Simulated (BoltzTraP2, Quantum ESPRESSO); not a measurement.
**LiHF2: deformation potentials from strained cells**

Wanted: volume and shear deformation potentials of LiHF2, with elastic constants from the same runs. The cell was relaxed beforehand at this level; its volume lies 1.7 % over that of the starting entry.

Program: Quantum ESPRESSO 7.5. Level of theory: DFT PBEsol, scalar-relativistic, plane waves, PseudoDojo norm-conserving pseudopotentials. Results are calculated unless marked as measured.

Most raw output is cut from this account.

## 1. The starting structure

Symmetry: C2/m, No. 12, monoclinic system. The conventional cell has a = 5.134 Å, b = 2.990 Å, c = 4.769 Å, α = 90.00°, β = 114.06°, γ = 90.00°. Li has 6 F at 2.00 to 2.02 Å nearest. Nearest to H lie 2 F at 1.14 Å. Nearest to F lie 1 H at 1.14 Å and 3 Li at 2.00 to 2.02 Å. Farther neighbours and most contacts between anions are not listed.

As a file:

```cif
data_structure
_symmetry_space_group_name_H-M 'P 1'
_symmetry_Int_Tables_number 1
_cell_length_a 2.9706
_cell_length_b 2.9706
_cell_length_c 5.3976
_cell_angle_alpha 120.708
_cell_angle_beta 120.708
_cell_angle_gamma 60.431
_cell_volume 33.42
loop_
_atom_site_label
_atom_site_type_symbol
_atom_site_fract_x
_atom_site_fract_y
_atom_site_fract_z
_atom_site_occupancy
Li1 Li 0.00000 0.00000 0.00000 1
H2 H 0.00000 0.00000 0.50000 1
F3 F 0.18343 0.18343 0.76003 1
F4 F 0.81657 0.81657 0.23997 1
```

## 2. Ground state

The self-consistent density of the unstrained cell, on which its band runs build.

File scf.in:

```
&CONTROL
  calculation = 'scf'
  prefix      = 'x'
  outdir      = './tmp'
  pseudo_dir  = './pseudo'
  tprnfor     = .true.
  tstress     = .true.
/
&SYSTEM
  ibrav       = 0
  nat         = 4
  ntyp        = 3
  ecutwfc     = 84.0
  occupations = 'fixed'
  nbnd        = 11
/
&ELECTRONS
  conv_thr         = 1.0d-12
  mixing_beta      = 0.7
  electron_maxstep = 100
/
ATOMIC_SPECIES
 Li      6.9400  Li.upf
 H       1.0080  H.upf
 F      18.9984  F.upf
CELL_PARAMETERS angstrom
     2.559840629   -1.494982430   -0.192182899
     2.559840629    1.494982430   -0.192182899
    -2.854760962    0.000000000    4.580824283
ATOMIC_POSITIONS crystal
 Li     0.000000000   0.000000000   0.000000000
 H      0.000000000   0.000000000   0.500000000
 F      0.183426803   0.183426803   0.760029117
 F      0.816573197   0.816573197   0.239970883
K_POINTS automatic
 8 8 6 0 0 0
```

Launch:

```console
$ OMP_NUM_THREADS=1 mpirun -n 4 pw.x -nk 4 -in scf.in > scf.out
```

Wall time 15 s (4 MPI ranks of Arm Neoverse V2, shared host); peak memory 0.08 GiB.

Numbers from this step:

```
free energy                  : -1551.6896 eV
energy per atom              : -387.9224 eV
volume per atom              : 8.355 Å³
pressure                     : 0.3353 GPa
gap on the ground-state mesh : 8.221 eV
```

At this level the gap is 8.22 eV on the k-mesh of the self-consistent run, which can miss the band edges.

## 3. Curvature at the band edges

The curvature is taken from levels at small steps around each extremum, in 13 directions and at two step lengths.

File bands.in:

```
&CONTROL
  verbosity = 'high'
  calculation = 'bands'
  prefix      = 'x'
  outdir      = './tmp'
  pseudo_dir  = './pseudo'
/
&SYSTEM
  nbnd = 19
  ibrav       = 0
  nat         = 4
  ntyp        = 3
  ecutwfc     = 84.0
  occupations = 'fixed'
/
&ELECTRONS
  diago_full_acc = .true.
  diago_thr_init = 1.0d-9
  conv_thr         = 1.0d-12
  mixing_beta      = 0.7
  electron_maxstep = 100
/
ATOMIC_SPECIES
 Li      6.9400  Li.upf
 H       1.0080  H.upf
 F      18.9984  F.upf
CELL_PARAMETERS angstrom
     2.559840629   -1.494982430   -0.192182899
     2.559840629    1.494982430   -0.192182899
    -2.854760962    0.000000000    4.580824283
ATOMIC_POSITIONS crystal
 Li     0.000000000   0.000000000   0.000000000
 H      0.000000000   0.000000000   0.500000000
 F      0.183426803   0.183426803   0.760029117
 F      0.816573197   0.816573197   0.239970883
K_POINTS crystal
 106
   0.000000000  0.000000000  0.000000000 1
   0.003259290  0.003259290 -0.003634795 1
  -0.001903471  0.001903471  0.000000000 1
  -0.000244695 -0.000244695  0.005832487 1
   0.000958709  0.003650623 -0.002570188 1
   0.003650623  0.000958709 -0.002570188 1
   0.002131641  0.002131641  0.001554003 1
   0.002477692  0.002477692 -0.006694379 1
      [... 98 more points cut here ...]
```

Launch:

```console
$ OMP_NUM_THREADS=1 mpirun -n 4 pw.x -nk 4 -in bands.in > bands.out
```

Run time: 11 s. Hardware: 4 MPI ranks; peak memory 0.09 GiB.

Numbers from this step:

- gap: 8.221 eV
- least direct gap at the extrema: 8.433 eV

Principal masses from central differences at 0.008 and 0.03 1/Å; none where several bands meet, where no mass tensor could be fitted or where the gap at the point is too small for a parabola; 0.04 and 0.08 1/Å away from Γ, where the plane-wave count jumps with k. Band extrema:

```
      band  point  k1  k2   k3  valleys in the zone  degeneracy  E - E_VBM (eV)  direct gap there (eV)  m1 (m_e)  m2 (m_e)  m3 (m_e)  DOS mass of one valley (m_e)  conductivity mass (m_e)  non-parabolicity (1/eV)
conduction      Γ   0   0    0                    1           1           8.221                  8.433     0.737     0.738      0.76                         0.745                    0.745                        -
   valence      A   0   0  0.5                    1           1               0                  9.203         -         -         -                             -                        -                        -
```

The refined gap is 8.221 eV, within a few meV of the value on the ground-state mesh.

## 4. Ground state of the strained cell: uniform, +1 %

Uniform scaling of the cell gives the volume potentials and the stiffness against it.

The cell differs from the one that the last finished run ended in (a 2.971 → 3.000 Å, b 2.971 → 3.000 Å, c 5.398 → 5.452 Å).

File relax.in:

```
&CONTROL
  calculation   = 'relax'
  prefix        = 'x'
  outdir        = './tmp'
  pseudo_dir    = './pseudo'
  tprnfor       = .true.
  tstress       = .true.
  forc_conv_thr = 2.0d-05
  etot_conv_thr = 1.0d-07
  nstep         = 40
/
&SYSTEM
  ibrav       = 0
  nat         = 4
  ntyp        = 3
  ecutwfc     = 84.0
  occupations = 'fixed'
  nbnd        = 11
/
&ELECTRONS
  conv_thr         = 1.0d-10
  mixing_beta      = 0.7
  electron_maxstep = 100
/
&IONS
/
ATOMIC_SPECIES
 Li      6.9400  Li.upf
 H       1.0080  H.upf
 F      18.9984  F.upf
CELL_PARAMETERS angstrom
     2.585439035   -1.509932254   -0.194104728
     2.585439035    1.509932254   -0.194104728
    -2.883308572    0.000000000    4.626632526
ATOMIC_POSITIONS crystal
 Li     0.000000000   0.000000000   0.000000000
 H      0.000000000   0.000000000   0.500000000
 F      0.183426803   0.183426803   0.760029117
 F      0.816573197   0.816573197   0.239970883
K_POINTS automatic
 6 6 4 0 0 0
```

Launch:

```console
$ OMP_NUM_THREADS=1 mpirun -n 4 pw.x -nk 4 -in relax.in > relax.out
```

Wall time 43 s (4 MPI ranks); peak memory 0.11 GiB.

Step by step:

| step | energy less that of the first step (eV) | largest force (eV/Å) |
| --- | --- | --- |
| 1 | 0.0000 | 0.2082 |
| 2 | -0.0012 | 0.0810 |
| 3 | -0.0015 | 0.0128 |
| 4 | -0.0015 | 0.0124 |
| 5 | -0.0015 | 0.0118 |
| 6 | -0.0015 | 0.0111 |
| 7 | -0.0015 | 0.0100 |
| 8 | -0.0015 | 0.0084 |
| 9 | -0.0015 | 0.0060 |
| 10 | -0.0016 | 0.0023 |
| 11 | -0.0016 | 0.0001 |
| 12 | -0.0016 | 0.0000 |

The atoms that moved most (Å):

```
atom      dx     dy      dz  length
  F4   0.009  0.000   0.006   0.011
  F3  -0.009  0.000  -0.006   0.011
```

A gap read on the k-mesh alone can miss the band edges.

The relaxation ends 0.4 meV an atom lower, with a largest force of 2.8e-5 eV/Å.

## 5. Strained cell: uniform, +1 %

The levels at the band extrema in this cell.

File bands.in:

```
&CONTROL
  verbosity = 'high'
  calculation   = 'bands'
  prefix        = 'x'
  outdir        = './tmp'
  pseudo_dir    = './pseudo'
/
&SYSTEM
  nbnd = 16
  ibrav       = 0
  nat         = 4
  ntyp        = 3
  ecutwfc     = 84.0
  occupations = 'fixed'
/
&ELECTRONS
  diago_full_acc = .true.
  diago_thr_init = 1.0d-9
  conv_thr         = 1.0d-10
  mixing_beta      = 0.7
  electron_maxstep = 100
/
ATOMIC_SPECIES
 Li      6.9400  Li.upf
 H       1.0080  H.upf
 F      18.9984  F.upf
CELL_PARAMETERS angstrom
     2.585439035   -1.509932254   -0.194104728
     2.585439035    1.509932254   -0.194104728
    -2.883308572    0.000000000    4.626632526
ATOMIC_POSITIONS crystal
 Li     0.000000000   0.000000000   0.000000000
 H      0.000000000   0.000000000   0.500000000
 F      0.180827887   0.180827887   0.758619829
 F      0.819172113   0.819172113   0.241380171
K_POINTS crystal
 2
   0.000000000  0.000000000  0.000000000 1
   0.000000000  0.000000000  0.500000000 1
```

Launch:

```console
$ OMP_NUM_THREADS=1 mpirun -n 4 pw.x -nk 4 -in bands.in > bands.out
```

Run time: 1.1 s. Hardware: 4 MPI ranks; peak memory 0.11 GiB; 4 s of CPU time.

From the highest filled level of the list; bands 1 to 9 are filled. Levels at the listed points:

```csv
k1,k2,k3,band 7 (eV),band 8 (eV),band 9 (eV),band 10 (eV),band 11 (eV),band 12 (eV)
0,0,0,-0.2991,-0.2104,-0.2041,8.075,12.8,16.64
0,0,0.5,-0.5788,-0.024,0,9.096,11.92,15.9
```

## 6. Ground state of the strained cell: uniform, -1 %

The same strain reversed: the difference of the two runs gives the linear term.

The cell differs from the one that the last finished run ended in (a 3.000 → 2.941 Å, b 3.000 → 2.941 Å, c 5.452 → 5.344 Å).

Edit relax.in of step 4 so:

```diff
@@ -31,5 +31,5 @@
 CELL_PARAMETERS angstrom
-     2.585439035   -1.509932254   -0.194104728
-     2.585439035    1.509932254   -0.194104728
-    -2.883308572    0.000000000    4.626632526
+     2.534242223   -1.480032606   -0.190261070
+     2.534242223    1.480032606   -0.190261070
+    -2.826213352    0.000000000    4.535016040
 ATOMIC_POSITIONS crystal
```

Launch:

```console
$ OMP_NUM_THREADS=1 mpirun -n 4 pw.x -nk 4 -in relax.in > relax.out
```

Elapsed: 40 s, on 4 MPI ranks; peak memory 0.11 GiB.

Step by step:

| step | energy less that of the first step (eV) | largest force (eV/Å) |
| --- | --- | --- |
| 1 | 0.0000 | 0.2242 |
| 2 | -0.0013 | 0.0685 |
| 3 | -0.0015 | 0.0143 |
| 4 | -0.0015 | 0.0140 |
| 5 | -0.0015 | 0.0137 |
| 6 | -0.0015 | 0.0129 |
| 7 | -0.0015 | 0.0114 |
| 8 | -0.0016 | 0.0089 |
| 9 | -0.0016 | 0.0050 |
| 10 | -0.0016 | 0.0006 |
| 11 | -0.0016 | 0.0002 |

The atoms that moved most (Å):

```
atom      dx     dy      dz  length
  F3   0.009  0.000   0.005   0.010
  F4  -0.009  0.000  -0.005   0.010
```

The relaxed structure:

```
Li H F
1.0
     2.53424   -1.48003   -0.19026
     2.53424    1.48003   -0.19026
    -2.82621    0.00000    4.53502
Li H F
1 1 2
Direct
  0.00000 0.00000 0.00000
  0.00000 0.00000 0.50000
  0.18597 0.18597 0.76139
  0.81403 0.81403 0.23861
```

The relaxation ends 0.4 meV an atom lower, with a largest force of 1.9e-4 eV/Å.

## 7. Strained cell: uniform, -1 %

Edit bands.in of step 5 so:

```diff
@@ -27,5 +27,5 @@
 CELL_PARAMETERS angstrom
-     2.585439035   -1.509932254   -0.194104728
-     2.585439035    1.509932254   -0.194104728
-    -2.883308572    0.000000000    4.626632526
+     2.534242223   -1.480032606   -0.190261070
+     2.534242223    1.480032606   -0.190261070
+    -2.826213352    0.000000000    4.535016040
 ATOMIC_POSITIONS crystal
@@ -33,4 +33,4 @@
  H      0.000000000   0.000000000   0.500000000
- F      0.180827887   0.180827887   0.758619829
- F      0.819172113   0.819172113   0.241380171
+ F      0.185970508   0.185970508   0.761388071
+ F      0.814029492   0.814029492   0.238611929
 K_POINTS crystal
```

Launch:

```console
$ OMP_NUM_THREADS=1 mpirun -n 4 pw.x -nk 4 -in bands.in > bands.out
```

Run time: 1.1 s. Hardware: 4 MPI ranks; peak memory 0.11 GiB.

From the highest filled level of the list; bands 1 to 9 are filled. Levels at the listed points:

```
k1  k2   k3  band 7 (eV)  band 8 (eV)  band 9 (eV)  band 10 (eV)  band 11 (eV)  band 12 (eV)
 0   0    0      -0.2573      -0.2319      -0.2301         8.362          13.1         17.37
 0   0  0.5      -0.6046       -0.012            0         9.303         12.55         16.16
```

## 8. Ground state of the strained cell: along x, +1 %

A stretch along x gives the potentials and stresses for that axis.

The cell differs from the one that the last finished run ended in (a 2.941 → 2.993 Å, b 2.941 → 2.993 Å, c 5.344 → 5.413 Å, α 120.7 → 121.0°, β 120.7 → 121.0°, γ 60.4 → 59.9°).

Edit relax.in of step 6 so:

```diff
@@ -31,5 +31,5 @@
 CELL_PARAMETERS angstrom
-     2.534242223   -1.480032606   -0.190261070
-     2.534242223    1.480032606   -0.190261070
-    -2.826213352    0.000000000    4.535016040
+     2.585439035   -1.494982430   -0.192182899
+     2.585439035    1.494982430   -0.192182899
+    -2.883308572    0.000000000    4.580824283
 ATOMIC_POSITIONS crystal
```

Launch:

```console
$ OMP_NUM_THREADS=1 mpirun -n 4 pw.x -nk 4 -in relax.in > relax.out
```

The job ended after 13 s (4 MPI ranks; peak memory 0.11 GiB).

No atom moved by 0.005 Å in the relaxation.

## 9. Strained cell: along x, +1 %

Edit bands.in of step 7 so:

```diff
@@ -27,5 +27,5 @@
 CELL_PARAMETERS angstrom
-     2.534242223   -1.480032606   -0.190261070
-     2.534242223    1.480032606   -0.190261070
-    -2.826213352    0.000000000    4.535016040
+     2.585439035   -1.494982430   -0.192182899
+     2.585439035    1.494982430   -0.192182899
+    -2.883308572    0.000000000    4.580824283
 ATOMIC_POSITIONS crystal
@@ -33,4 +33,4 @@
  H      0.000000000   0.000000000   0.500000000
- F      0.185970508   0.185970508   0.761388071
- F      0.814029492   0.814029492   0.238611929
+ F      0.183480163   0.183480163   0.760106565
+ F      0.816519837   0.816519837   0.239893435
 K_POINTS crystal
```

Launch:

```console
$ OMP_NUM_THREADS=1 mpirun -n 4 pw.x -nk 4 -in bands.in > bands.out
```

Wall time 1.1 s (4 MPI ranks); peak memory 0.11 GiB; 3.9 s of CPU time.

From the highest filled level of the list; bands 1 to 9 are filled. Levels at the listed points:

```
k1  k2   k3  band 7 (eV)  band 8 (eV)  band 9 (eV)  band 10 (eV)  band 11 (eV)  band 12 (eV)
 0   0    0      -0.2706      -0.2351      -0.2161         8.169          12.9         16.95
 0   0  0.5      -0.6103       -0.027            0         9.157         12.15         16.01
```

## 10. Ground state of the strained cell: along z, +1 %

A stretch along z gives the potentials and stresses for that axis.

The cell differs from the one that the last finished run ended in (a 2.993 → 2.971 Å, b 2.993 → 2.971 Å, c 5.413 → 5.436 Å, α 121.0 → 120.5°, β 121.0 → 120.5°, γ 59.9 → 60.4°).

Edit relax.in of step 8 so:

```diff
@@ -31,5 +31,5 @@
 CELL_PARAMETERS angstrom
-     2.585439035   -1.494982430   -0.192182899
-     2.585439035    1.494982430   -0.192182899
-    -2.883308572    0.000000000    4.580824283
+     2.559840629   -1.494982430   -0.194104728
+     2.559840629    1.494982430   -0.194104728
+    -2.854760962    0.000000000    4.626632526
 ATOMIC_POSITIONS crystal
```

Launch:

```console
$ OMP_NUM_THREADS=1 mpirun -n 4 pw.x -nk 4 -in relax.in > relax.out
```

Wall time 42 s (4 MPI ranks); peak memory 0.11 GiB; 2.8 min of CPU time.

The steps of the relaxation:

| step | energy less that of the first step (eV) | largest force (eV/Å) |
| --- | --- | --- |
| 1 | 0.0000 | 0.2355 |
| 2 | -0.0016 | 0.0896 |
| 3 | -0.0018 | 0.0102 |
| 4 | -0.0018 | 0.0097 |
| 5 | -0.0019 | 0.0092 |
| 6 | -0.0019 | 0.0086 |
| 7 | -0.0019 | 0.0077 |
| 8 | -0.0019 | 0.0064 |
| 9 | -0.0019 | 0.0045 |
| 10 | -0.0019 | 0.0015 |
| 11 | -0.0019 | 0.0001 |

The atoms that moved most (Å):

```
atom      dx     dy      dz  length
  F4   0.007  0.000   0.007   0.010
  F3  -0.007  0.000  -0.007   0.010
```

The relaxed structure:

```
Li H F
1.0
     2.55984   -1.49498   -0.19410
     2.55984    1.49498   -0.19410
    -2.85476    0.00000    4.62663
Li H F
1 1 2
Direct
  0.00000 0.00000 0.00000
  0.00000 0.00000 0.50000
  0.18105 0.18105 0.75839
  0.81895 0.81895 0.24161
```

The relaxation ends 0.5 meV an atom lower, with a largest force of 6.2e-5 eV/Å.

## 11. Strained cell: along z, +1 %

Edit bands.in of step 9 so:

```diff
@@ -27,5 +27,5 @@
 CELL_PARAMETERS angstrom
-     2.585439035   -1.494982430   -0.192182899
-     2.585439035    1.494982430   -0.192182899
-    -2.883308572    0.000000000    4.580824283
+     2.559840629   -1.494982430   -0.194104728
+     2.559840629    1.494982430   -0.194104728
+    -2.854760962    0.000000000    4.626632526
 ATOMIC_POSITIONS crystal
@@ -33,4 +33,4 @@
  H      0.000000000   0.000000000   0.500000000
- F      0.183480163   0.183480163   0.760106565
- F      0.816519837   0.816519837   0.239893435
+ F      0.181054307   0.181054307   0.758392707
+ F      0.818945693   0.818945693   0.241607293
 K_POINTS crystal
```

Launch:

```console
$ OMP_NUM_THREADS=1 mpirun -n 4 pw.x -nk 4 -in bands.in > bands.out
```

It took 1.1 s on 4 MPI ranks; peak memory 0.11 GiB.

From the highest filled level of the list; bands 1 to 9 are filled. Levels at the listed points:

```
k1  k2   k3  band 7 (eV)  band 8 (eV)  band 9 (eV)  band 10 (eV)  band 11 (eV)  band 12 (eV)
 0   0    0      -0.3234       -0.204       -0.198         8.158         12.88         16.72
 0   0  0.5      -0.5688      -0.0159            0          9.17         12.06         15.93
```

(Part 1 of 2 ends here.)

[Launcher and loader lines and one remark on files are left out of these logs.]

[Logs are printed without paths, hosts, clocks, repeated set-up lines and the standing remarks that a program may print on its own settings, such as how far it seeks lower states.]

[Hosts, paths, dates, database ids (printed as entryN), source tags and the programs' standing remarks are cut or masked in the printed files.]
